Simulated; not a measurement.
**H_P (+2) in a 54-atom cell of BP (F-43m)**

How does the lattice of BP (F-43m) respond to H_P at charge +2, and which states lie at the filling edge? The model is a cell of 54 host atoms with 1 P taken out and 1 H put in.

Program: an electronic-structure code. Level of theory: plane-wave PAW DFT, r2SCAN; relaxation and single points of a defect supercell at fixed charge in a uniform background. Results are calculated unless marked as measured.

### Step 1. The structure

The cell holds 54 atoms: 27 B, 26 P and 1 H. Its edges and angles: a = 9.623 Å, b = 9.623 Å, c = 9.623 Å, α = 60.0°, β = 60.0°, γ = 60.0°. It derives from BP (space group F-43m). Nearest the centre at fractional (0.250, 0.583, 0.583): H10 at 0.00 Å, B35 at 1.96 Å, B29 at 1.96 Å, B17 at 1.96 Å, B33 at 1.96 Å, P28 at 3.21 Å, P14 at 3.21 Å, P6 at 3.21 Å. The cell carries charge +2.

Structure file:

```xyz
54
Lattice="0.0000 6.8046 6.8046 6.8046 0.0000 6.8046 6.8046 6.8046 0.0000" Properties=species:S:1:pos:R:3 pbc="T T T"
B     0.0000    0.0000    0.0000
P     3.4023    3.4023    3.4023
B     2.2682    2.2682    0.0000
P     5.6705    5.6705    3.4023
B     4.5364    4.5364    0.0000
P     7.9386    7.9386    3.4023
B     2.2682    0.0000    2.2682
P     5.6705    3.4023    5.6705
B     4.5364    2.2682    2.2682
H     7.9386    5.6705    5.6705
B     6.8046    4.5364    2.2682
P    10.2068    7.9386    5.6705
B     4.5364    0.0000    4.5364
P     7.9386    3.4023    7.9386
B     6.8046    2.2682    4.5364
P    10.2068    5.6705    7.9386
B     9.0727    4.5364    4.5364
P    12.4750    7.9386    7.9386
B     0.0000    2.2682    2.2682
P     3.4023    5.6705    5.6705
B     2.2682    4.5364    2.2682
P     5.6705    7.9386    5.6705
B     4.5364    6.8046    2.2682
P     7.9386   10.2068    5.6705
B     2.2682    2.2682    4.5364
P     5.6705    5.6705    7.9386
B     4.5364    4.5364    4.5364
P     7.9386    7.9386    7.9386
B     6.8046    6.8046    4.5364
P    10.2068   10.2068    7.9386
B     4.5364    2.2682    6.8046
P     7.9386    5.6705   10.2068
B     6.8046    4.5364    6.8046
P    10.2068    7.9386   10.2068
B     9.0727    6.8046    6.8046
P    12.4750   10.2068   10.2068
B     0.0000    4.5364    4.5364
P     3.4023    7.9386    7.9386
B     2.2682    6.8046    4.5364
P     5.6705   10.2068    7.9386
B     4.5364    9.0727    4.5364
P     7.9386   12.4750    7.9386
B     2.2682    4.5364    6.8046
P     5.6705    7.9386   10.2068
B     4.5364    6.8046    6.8046
P     7.9386   10.2068   10.2068
B     6.8046    9.0727    6.8046
P    10.2068   12.4750   10.2068
B     4.5364    4.5364    9.0727
P     7.9386    7.9386   12.4750
B     6.8046    6.8046    9.0727
P    10.2068   10.2068   12.4750
B     9.0727    9.0727    9.0727
P    12.4750   12.4750   12.4750
```

Known beforehand: the electronic dielectric constant, 9.31, and the static one, 9.42, computed on the host (DFPT, PBEsol, on the r2SCAN cell), and a cell off the functional's own equilibrium shifts the ionic part.

The cell's shortest repeat is 9.6 Å.

The total moment is held at 2 μB.

### Step 2. Geometry, r2SCAN

Each atom starts 0.05 Å or so off its site in a random direction: a symmetric start keeps its symmetry, and would miss off-centre moves and Jahn–Teller distortions. Forces are taken on a 2×2×2 shifted mesh. The cell holds 2 electrons fewer than the neutral one, with a uniform background that keeps it neutral on the whole. The moment is locked at 2 μB to get this spin state; other moments, where tried, are runs of their own.

Input file qp2_M2.relax/input.yaml:

```yaml
crystal:
  lattice:
    - [0.0, 2.26818541, 2.26818541]
    - [2.26818541, 0.0, 2.26818541]
    - [2.26818541, 2.26818541, 0.0]
  atoms:
    - { symbol: B, position: [0.0, 0.0, 0.0] }
    - { symbol: P, position: [0.75, 0.75, 0.75] }
  supercell: [3, 3, 3]
  defects: [{ substitution: { at: 9, symbol: H } }]
total_charge: 2
basis:
  ecutwfc: 500
  xc_grid: 2
hamiltonian:
  xc: r2scan
  pseudopotentials: { kind: paw, paw: { folder: soft_1 } }
kpoints:
  mp_grid: { grid: [2, 2, 2], shift: [0.5, 0.5, 0.5] }
magnetization:
  spin_polarized: true
  initial_magnetization: 2
  spin_locking: { lock_magnetization: hard }
scf:
  occupations: { method: fixed }
  max_iter: 80
output:
  forces: true
  charged_corrections: { epsilon: 9.31, static_epsilon: 9.42 }
relax:
  f_tol: 0.02
  max_steps: 80
  random_displacement: { amplitude: 0.05, seed: 3563 }
checkpoint:
  write: "../qp2_M2.relax.run"
  compress: false
  write_wavefunctions: true
  write_every: 100000
```

Launch:

```console
dft run input.yaml --threads 4 --pin off --max-ram 7536MiB --backend cpu --events-out ev --progress --plain --runs-dir out
```

Numbers of over 12 decimals in the logs are rounded to 6 here.

The log of the run:

```text
[... repeated set-up lines and file paths are left out, and long positions are rounded to six places ...]
Warning: This run holds its total moment fixed (magnetization.spin_locking.lock_magnetization: hard) and mixes its density by anderson or broyden (scf.mixing.algorithm, typed or taken by auto). [...]
Engine: dft, aarch64-unknown-linux-gnu
Pseudopotentials: kind: paw
Pseudopotential: B, paw, valence charge 3, recommended cutoff 500 eV (meta_gga), soft_1/B.paw
Pseudopotential: P, paw, valence charge 5, recommended cutoff 500 eV (meta_gga), soft_1/P.paw
Pseudopotential: H, paw, valence charge 1, recommended cutoff 500 eV (meta_gga), soft_1/H.paw
Functional definition: r2SCAN
  parameter k0 = 0.174
  parameter k1 = 0.065
  parameter a1 = 4.9479
  exchange = r2scan_x(k0 = k0, k1 = k1, a1 = a1)
  correlation = r2scan_c
Crystal: 54 atoms, lattice volume = 630.129 Å³
Basis set: ecut = 500 eV, 16049 PW (Γ), exchange–correlation on 144×144×144 points (8 copies of the dense FFT grid, shifted against one another)
Bands: 160, of which v1, the nominal top of the filled ones, is band 105 counted from 1 (104 counted from 0)
Symmetry: 1 space group operations
k-points: 4 of 8 (time reversal used)
Non-local potential: B, projectors of the file, l = 0: 2, l = 1: 2, l = 2: 1
Non-local potential: P, projectors of the file, l = 0: 2, l = 1: 2, l = 2: 1
Non-local potential: H, projectors of the file, l = 0: 2, l = 1: 1
PAW form: soft (Blöchl's): semilocal exchange-correlation on the pseudo side does not see the compensation charge
PAW frozen core: B, regenerated for the run's functional (the file was generated under x = pbe(κ = 0.804, μ = 0.219515), c = pbe(β = 0.066725))
PAW frozen core: P, regenerated for the run's functional (the file was generated under x = pbe(κ = 0.804, μ = 0.219515), c = pbe(β = 0.066725))
PAW one-centre angular grid: B, 302 points (default); XC on 223 of its mesh's 2233 points in the sphere
PAW one-centre angular grid: P, 302 points (default); XC on 160 Gauss nodes
PAW one-centre angular grid: H, 302 points (default); XC on 160 Gauss nodes
Starting moments: Σ|m| = 2 μB on 54 of 54 sites
Initial wavefunctions: pseudopotential atomic-orbital guess
Functional: x = r2scan, c = r2scan; τ floored in thin density (d = 2e-4 eV/Å³)
SCF iter   1: F=—  HF=-24026.478394 eV  |F-HF|=—  |Δ(HF+E_count)|=         —  Δρ=4.19e-2 (↑4.19e-2 ↓4.15e-2)  dr2=4.69e1  dr2_τ=1.28e0  dr2_m=4.10e-2  M=2.000 μB ∫|m|=2.000 μB  β_m=1.20  ethr=3.10e-3  ⟨swp⟩=6.0  Hψ=5066  notcnv=0  defer=400
preconditioner: auto → Resta (q_TF=auto, 2.272 Å⁻¹)  ε∞=4.4  [insulator: Δε(μ)=0.157 eV  Ē_g=11.565 eV  n_scr=136 (ndim 8)  ℏωp=21.4 eV  f_vac=0.000  ε∞_Penn≈4.4]
spin=Collinear: Resta preconditioning applied to the charge; magnetization (m = ρ↑ − ρ↓) channel mixes plain (no charge-response kernel on spin).
SCF iter   2: F=—  HF=-24020.301685 eV  |F-HF|=—  |Δ(HF+E_count)|=    6.18e0  Δρ=2.89e-2 (↑2.89e-2 ↓2.89e-2)  dr2=2.13e1  dr2_τ=4.47e-2  dr2_m=2.37e-3  M=2.000 μB ∫|m|=2.079 μB  β_m=1.20  ethr=3.10e-3  ⟨swp⟩=2.0  Hψ=2068  notcnv=0  defer=416  κ⁻¹=1.0e0(r=1)
SCF iter   3: F=—  HF=-24017.302321 eV  |F-HF|=—  |Δ(HF+E_count)|=    3.00e0  Δρ=1.01e-2 (↑9.95e-3 ↓1.01e-2)  dr2=2.36e0  dr2_τ=8.64e-3  dr2_m=9.98e-4  M=2.000 μB ∫|m|=2.254 μB  β_m=1.20  ethr=3.10e-3  ⟨swp⟩=3.0  Hψ=1765  notcnv=0  defer=423  κ⁻¹=6.0e-2(r=2)
SCF iter   4: F=—  HF=-24017.222793 eV  |F-HF|=—  |Δ(HF+E_count)|=   7.95e-2  Δρ=4.95e-3 (↑4.95e-3 ↓4.92e-3)  dr2=6.65e-1  dr2_τ=1.78e-3  dr2_m=9.32e-5  M=2.000 μB ∫|m|=2.242 μB  β_m=1.20  ethr=1.13e-3  ⟨swp⟩=2.8  Hψ=1616  notcnv=0  defer=424  κ⁻¹=7.6e-3(r=3)
SCF iter   5: F=—  HF=-24017.198735 eV  |F-HF|=—  |Δ(HF+E_count)|=   2.41e-2  Δρ=1.06e-3 (↑1.01e-3 ↓1.06e-3)  dr2=2.38e-2  dr2_τ=3.93e-4  dr2_m=2.02e-4  M=2.000 μB ∫|m|=2.200 μB  β_m=1.20  ethr=3.17e-4  ⟨swp⟩=3.0  Hψ=1714  notcnv=0  defer=424  κ⁻¹=1.5e-4(r=4)
SCF iter   6: F=—  HF=-24017.203215 eV  |F-HF|=—  |Δ(HF+E_count)|=   4.48e-3  Δρ=6.66e-4 (↑6.66e-4 ↓6.54e-4)  dr2=7.24e-3  dr2_τ=1.10e-4  dr2_m=3.13e-5  M=2.000 μB ∫|m|=2.218 μB  β_m=1.20  ethr=1.13e-5  ⟨swp⟩=3.0  Hψ=1485  notcnv=0  defer=424  κ⁻¹=1.2e-4(r=5)
SCF iter   7: F=—  HF=-24017.206317 eV  |F-HF|=—  |Δ(HF+E_count)|=   3.10e-3  Δρ=3.05e-4 (↑3.05e-4 ↓3.00e-4)  dr2=1.36e-3  dr2_τ=2.71e-5  dr2_m=8.88e-6  M=2.000 μB ∫|m|=2.222 μB  β_m=1.20  ethr=3.45e-6  ⟨swp⟩=2.2  Hψ=1929  notcnv=0  defer=424  κ⁻¹=1.7e-5(r=6)
SCF iter   8: F=—  HF=-24017.206945 eV  |F-HF|=—  |Δ(HF+E_count)|=   6.29e-4  Δρ=1.51e-4 (↑1.45e-4 ↓1.51e-4)  dr2=2.70e-4  dr2_τ=4.92e-6  dr2_m=4.79e-6  M=2.000 μB ∫|m|=2.217 μB  β_m=1.20  ethr=6.47e-7  ⟨swp⟩=2.0  Hψ=1437  notcnv=0  defer=424  κ⁻¹=7.4e-6(r=7)
SCF iter   9: F=—  HF=-24017.207168 eV  |F-HF|=—  |Δ(HF+E_count)|=   2.23e-4  Δρ=5.37e-5 (↑5.37e-5 ↓4.84e-5)  dr2=6.14e-5  dr2_τ=3.46e-7  dr2_m=1.23e-6  M=2.000 μB ∫|m|=2.217 μB  β_m=1.20  ethr=1.29e-7  ⟨swp⟩=2.1  Hψ=1515  notcnv=0  defer=424  κ⁻¹=1.1e-6(r=8)
SCF iter  10: F=—  HF=-24017.207178 eV  |F-HF|=—  |Δ(HF+E_count)|=   9.55e-6  Δρ=1.85e-5 (↑1.76e-5 ↓1.85e-5)  dr2=4.42e-6  dr2_τ=1.06e-7  dr2_m=4.85e-7  M=2.000 μB ∫|m|=2.217 μB  β_m=1.20  ethr=4.76e-9  ⟨swp⟩=3.0  Hψ=4196  notcnv=0  κ⁻¹=4.7e-7(r=8)
SCF iter  11: F=—  HF=-24017.207182 eV  |F-HF|=—  |Δ(HF+E_count)|=   3.88e-6  Δρ=8.71e-6 (↑8.71e-6 ↓8.34e-6)  dr2=1.18e-6  dr2_τ=4.05e-8  dr2_m=1.80e-7  M=2.000 μB ∫|m|=2.216 μB  β_m=1.20  ethr=2.10e-9  ⟨swp⟩=3.9  Hψ=3044  notcnv=0  κ⁻¹=1.0e-6(r=8)
SCF iter  12: F=-24017.207183 eV  HF=-24017.207183 eV  |F-HF|=2.21e-7  |Δ(HF+E_count)|=   1.13e-6  Δρ=4.26e-6 (↑4.18e-6 ↓4.26e-6)  dr2=3.60e-7  dr2_τ=1.58e-8  dr2_m=1.71e-8  M=2.000 μB ∫|m|=2.216 μB  ethr=5.61e-10  ⟨swp⟩=4.1  Hψ=3056  notcnv=0
SCF 1 converged in 12 iterations: F = -24017.207183 eV  dr2 = 3.60e-7
  greatest PAW one-centre occupation: 0.765 electrons in one spin orbital (limit 2), on the P atom at site 25 (counted from 0), in its partial waves of l = 0
relax step   1: F+E_penalty+E_count = -24017.20718257 eV  Δ(F+E_penalty+E_count) = +0.000e0 eV  max|allowed force component| = 2.048e0 eV/Å  Δτ_max = 0.0000 Å  (12 SCF iters, dr2 threshold 1.00e-5 eV, accepted)
[... the SCF cycles and remarks between the steps are left out from here to the last step ...]
relax step   2: F+E_penalty+E_count = -24018.75835042 eV  Δ(F+E_penalty+E_count) = -1.551e0 eV  max|allowed force component| = 8.795e-1 eV/Å  Δτ_max = 0.1526 Å  (9 SCF iters, dr2 threshold 1.00e-4 eV, accepted)
[...]
SCF iter   4: F=—  HF=-24020.207825 eV  |F-HF|=—  |Δ(HF+E_count)|=   2.19e-4  Δρ=1.56e-5 (↑1.49e-5 ↓1.56e-5)  dr2=4.77e-6  dr2_τ=4.18e-8  dr2_m=3.08e-7  M=2.000 μB ∫|m|=2.166 μB  β_m=1.20  ethr=1.77e-8  ⟨swp⟩=2.4  Hψ=1507  notcnv=0  defer=406  κ⁻¹=3.2e-2(r=3)
SCF iter   5: F=—  HF=-24020.207828 eV  |F-HF|=—  |Δ(HF+E_count)|=   2.49e-6  Δρ=1.18e-5 (↑1.18e-5 ↓9.27e-6)  dr2=3.23e-6  dr2_τ=1.07e-8  dr2_m=1.12e-7  M=2.000 μB ∫|m|=2.166 μB  β_m=1.20  ethr=2.27e-9  ⟨swp⟩=2.5  Hψ=1698  notcnv=0  defer=406  κ⁻¹=2.6e-3(r=4)
SCF iter   6: F=—  HF=-24020.207828 eV  |F-HF|=—  |Δ(HF+E_count)|=   2.00e-7  Δρ=5.82e-6 (↑5.82e-6 ↓5.44e-6)  dr2=6.92e-7  dr2_τ=3.24e-9  dr2_m=1.41e-8  M=2.000 μB ∫|m|=2.166 μB  β_m=1.20  ethr=1.54e-9  ⟨swp⟩=2.6  Hψ=1714  notcnv=0  defer=406  κ⁻¹=1.5e-3(r=5)
SCF iter   7: F=—  HF=-24020.207828 eV  |F-HF|=—  |Δ(HF+E_count)|=   1.48e-8  Δρ=2.96e-6 (↑2.96e-6 ↓2.53e-6)  dr2=1.97e-7  dr2_τ=1.93e-9  dr2_m=1.75e-8  M=2.000 μB ∫|m|=2.166 μB  β_m=1.20  ethr=3.30e-10  ⟨swp⟩=2.1  Hψ=1620  notcnv=0  defer=406  κ⁻¹=4.0e-4(r=6)
SCF iter   8: F=—  HF=-24020.207828 eV  |F-HF|=—  |Δ(HF+E_count)|=   1.09e-7  Δρ=1.22e-6 (↑1.01e-6 ↓1.22e-6)  dr2=3.17e-8  dr2_τ=1.42e-10  dr2_m=1.27e-9  M=2.000 μB ∫|m|=2.166 μB  β_m=1.20  ethr=4.76e-11  ⟨swp⟩=5.0  Hψ=3701  notcnv=0  κ⁻¹=7.8e-5(r=7)
SCF iter   9: F=-24020.207828 eV  HF=-24020.207828 eV  |F-HF|=2.15e-9  |Δ(HF+E_count)|=   1.48e-8  Δρ=5.77e-7 (↑5.66e-7 ↓5.77e-7)  dr2=8.01e-9  dr2_τ=4.34e-11  dr2_m=9.79e-11  M=2.000 μB ∫|m|=2.166 μB  ethr=1.51e-11  ⟨swp⟩=4.5  Hψ=3248  notcnv=0
SCF 10 converged in 9 iterations: F = -24020.207828 eV  dr2 = 8.01e-9
relax step  10: F+E_penalty+E_count = -24020.20782814 eV  Δ(F+E_penalty+E_count) = -2.037e-4 eV  max|allowed force component| = 1.615e-2 eV/Å  Δτ_max = 0.0063 Å  (9 SCF iters, accepted)
NSCF: frozen V_eff on 4 k-points
the band table was solved once a step of the walk had ended and its energy, with any forces and stress, was formed, with the checks that follow a solve (7925 applications of the Hamiltonian). They found nothing against the state; [...]
iter 1 solved again at ethr=3.83e-12 eV; its pass at ethr=3.10e-3 eV (dr2=8.03e-9 eV) is discarded
SCF iter   1: F=—  HF=-24020.207828 eV  |F-HF|=—  |Δ(HF+E_count)|=         —  Δρ=5.77e-7 (↑5.66e-7 ↓5.77e-7)  dr2=8.01e-9  dr2_τ=4.34e-11  dr2_m=9.85e-11  M=2.000 μB ∫|m|=2.166 μB  β_m=1.20  ethr=3.83e-12  ⟨swp⟩=1.0  Hψ=3552  notcnv=0
SCF iter   2: F=-24020.207828 eV  HF=-24020.207828 eV  |F-HF|=1.42e-9  |Δ(HF+E_count)|=   1.70e-9  Δρ=4.31e-7 (↑4.31e-7 ↓4.27e-7)  dr2=4.70e-9  dr2_τ=2.30e-11  dr2_m=2.47e-11  M=2.000 μB ∫|m|=2.166 μB  ethr=3.81e-12  ⟨swp⟩=2.5  Hψ=2156  notcnv=0
SCF 11 converged in 2 iterations: F = -24020.207828 eV  dr2 = 4.70e-9
NSCF: frozen V_eff on 4 k-points
the band table was solved once a step of the walk had ended and its energy, with any forces and stress, was formed, with the checks that follow a solve (4866 applications of the Hamiltonian). They found nothing against the state; [...]
SCF converged after 2 iterations
Stability not checked: this state was not tested for a lower state beside it, because the mixer in use, unlike msr1, does not test its closes by its own steps (another_mixer; see scf.mixing.algorithm and scf.lower_state_search)
Magnetization: 2.0000 μB (106.0000 up, 104.0000 down)
Absolute magnetization: 2.1693 μB (∫|ρ↑−ρ↓|, with the PAW one-centre terms)
Spin contamination: 0.0247 ħ² per cell (⟨S²⟩ above its minimum at these occupations)
Per-site moments (μB) at R_I (Å): [(0.013958, 0.805846), (0.00737584, 0.806399), (0.015855, 0.804271), [... 51 left out ...]
Free energy (F): -24020.207828 eV
Harris-Foulkes:  -24020.207828 eV  (|F-HF|=1.42e-9)
Internal energy: -24020.207828 eV  (E = F + TS)
E sigma→0 (E₀):  -24020.207828 eV
Fermi energy:    8.724286 (↑ 9.015591, ↓ 8.432982) eV
--- Per-component energies (eV) ---
  E_band       = 422.936621
  E_kinetic    = 3156.644759
  E_local      = -1825.860603  (includes V_loc(G=0)·N_el)
  E_nonlocal   = 1017.731842
  E_hartree    = 532.707763
  E_xc         = -2654.867424
  E_vxc        = -2852.602013  (∫ρ·V_xc dr)
  E_paw        = -16865.098721  (= ΣΔE_a)
  E_vpaw       = -267.979203  (= ΣTr[D̂ρ^β])
  E_aug_tail   = -0.000071  (compensation charges beyond the density's cutoff)
  E_vtau       = 129.586738  (kinetic-family band-sum trace: ∫τ·v_τ [+ j·A + Jᵃ·Aᵃ] dr)
  E_ewald      = -7378.605535
  E_core_change = -2.859838  (= ΣΔE_core)
  E_smearing   = -0.000000  (= −TS)
  E_closure    = 0.000000  (closes the sum)
  E_deformation_potential = 31.819051  (in the stress; not in F)
  Σ components = -24020.207828   (vs F -24020.207828, Δ=0.00e0)
--- Forces (eV/Å), atoms counted from 1 ---
  atom   1  B     -0.00116889    -0.00064125     0.00130432
  atom   2  P      0.00043625    -0.00127830    -0.00122589
  [... 5 atoms left out ...]
  atom   8  P     -0.00290737    -0.00244383    -0.00332260
  [... 1 atom left out ...]
  atom  10  H      0.01039318    -0.01493358     0.00903757
  [... 3 atoms left out ...]
  atom  14  P     -0.00165171    -0.00366979     0.00163181
  [... 1 atom left out ...]
  atom  16  P      0.00566339     0.00295017     0.00207330
  atom  17  B      0.00115715    -0.00233241     0.00049286
  [... 4 atoms left out ...]
  atom  22  P     -0.00037748     0.00158515    -0.00073841
  [... 3 atoms left out ...]
  atom  26  P     -0.00162825     0.00221788     0.00082012
  [... 2 atoms left out ...]
  atom  29  B     -0.01170825     0.01611870    -0.00946080
  [... 3 atoms left out ...]
  atom  33  B      0.00127895    -0.00157369     0.00317814
  [... 1 atom left out ...]
  atom  35  B      0.00127337    -0.00320112     0.00294616
  [... 19 atoms left out ...]
  max |Σ_I F_I| component: 4.58e-3 eV/Å
--- Charged-cell corrections in eV (Makov–Payne, q = +2.000 e, ε = 9.420) ---
  F (periodic)     = -24020.207828  (uncorrected; the corrections below are reported, never added to it)
  E_corr1          = +1.029977  (monopole, q²α_M/2εL)
  F Makov-Payne    = -24019.177852  (F + E_corr1; no measured alignment; for a localised charge, not one spread in a band: unchecked)
  no potential alignment in this run, which stands beside a crystal: run the host's input off dft write-host-input, and read the two finished runs by dft place-levels (neither reads a slab, a wire or a sheet, whose cell leaves a vacuum)
--- Band table (eV; the first three rows and the last of 8) ---
  k-point 0 ↑: bands = ["-7.2138", "-6.2049", "-5.6078", "-5.5791", [... 152 left out ...] "15.2676", "15.5205", "15.5557", "15.7708"]
  k-point 1 ↑: bands = ["-6.8802", "-6.5341", "-6.1832", "-5.8932", [... 152 left out ...] "15.2915", "15.3509", "15.4714", "15.5266"]
  [... further k-points left out ...]
--- Relaxed structure (10 steps of the walk, 9 accepted, 0 SCFs on fresh bases) ---
  F+E_penalty+E_count = -24020.20782814 eV   max|allowed force component| = 1.615e-2 eV/Å
  atoms:
    - { symbol: B, position: [-0.000940, 0.001729, -0.000371] }
    - { symbol: P, position: [0.249901, 0.251673, 0.250133] }
    [... 5 atoms left out ...]
    - { symbol: P, position: [0.248122, 0.583019, 0.252187] }
    [... 1 atom left out ...]
    - { symbol: H, position: [0.281431, 0.487957, 0.615252] }
    [... 3 atoms left out ...]
    - { symbol: P, position: [0.248309, 0.920376, 0.250934] }
    [... 1 atom left out ...]
    - { symbol: P, position: [0.248486, 0.920278, 0.582419] }
    - { symbol: B, position: [-0.036826, 0.680485, 0.678774] }
    [... 4 atoms left out ...]
    - { symbol: P, position: [0.581661, 0.252174, 0.583983] }
    [... 3 atoms left out ...]
    - { symbol: P, position: [0.584476, 0.583307, 0.251657] }
    [... 2 atoms left out ...]
    - { symbol: B, position: [0.333017, 0.333015, 0.666958] }
    [... 3 atoms left out ...]
    - { symbol: B, position: [0.344821, 0.680468, 0.297144] }
    [... 1 atom left out ...]
    - { symbol: B, position: [0.344646, 0.680808, 0.678600] }
    [... 19 atoms left out ...]
```

The job ended after 12 min (4 threads of Arm Neoverse V1, shared host; peak memory 3.5 GiB; 47 min of CPU time).

The steps of the relaxation:

```
step  energy less that of the first step (eV)  largest force component (eV/Å)
   1                                   0.0000                          2.0480
   2                                  -1.5512                          0.8795
   3                                  -1.9929                          0.5037
   4                                  -2.2390                          0.9593
   5                                  -2.6293                          1.2523
   6                                  -2.9176                          0.6548
   7                                  -2.9911                          0.1710
   8                                  -2.9801                          0.2222
   9                                  -3.0004                          0.0249
  10                                  -3.0006                          0.0162
```

Relaxation step 8 was tried and not accepted.

The atoms that moved most (Å, from the sites as typed, ahead of the random displacement, the mean shift of all atoms taken out):

```csv
atom,dx,dy,dz,length
H10,-0.438,0.430,-0.437,0.753
B35,0.172,0.157,0.172,0.289
B17,0.171,-0.169,-0.158,0.287
B33,-0.158,-0.169,0.170,0.287
P52,0.012,-0.006,0.026,0.029
P14,0.026,-0.006,0.012,0.029
P16,0.012,-0.017,0.013,0.025
B23,0.015,-0.007,0.015,0.023
```

The largest force component ends at 0.0162 eV/Å, within the tolerance of 0.02 eV/Å. The energy fell by 3.00 eV, counted from the randomly displaced start.

Neighbours of H10 at the end:

```
atom  distance (Å)
 B29         1.217
 B33         2.601
 B17         2.602
  P4         2.606
 B35         2.611
 P22         2.616
  P6         2.617
  P8         3.283
 P46         3.284
 P26         3.294
 P48         3.295
 P28         3.296
 P12         3.297
```

Among the atoms that came to bonding distance: B29–H10 1.22 Å (from 1.96).

[end of part 1 of 2]

[Logs are printed without paths, hosts, clocks, repeated set-up lines and the standing remarks that a program may print on its own settings, such as how far it seeks lower states.]

[Hosts, paths, dates, database ids (printed as entryN), source tags and the programs' standing remarks are cut or masked in the printed files.]

[A defect's name tells the site on which it was built; relaxed atoms can leave that site.]

[For some hosts the program warned that the k-mesh of the response run may be too coarse for force constants and the static dielectric constant; such warnings are not shown here.]
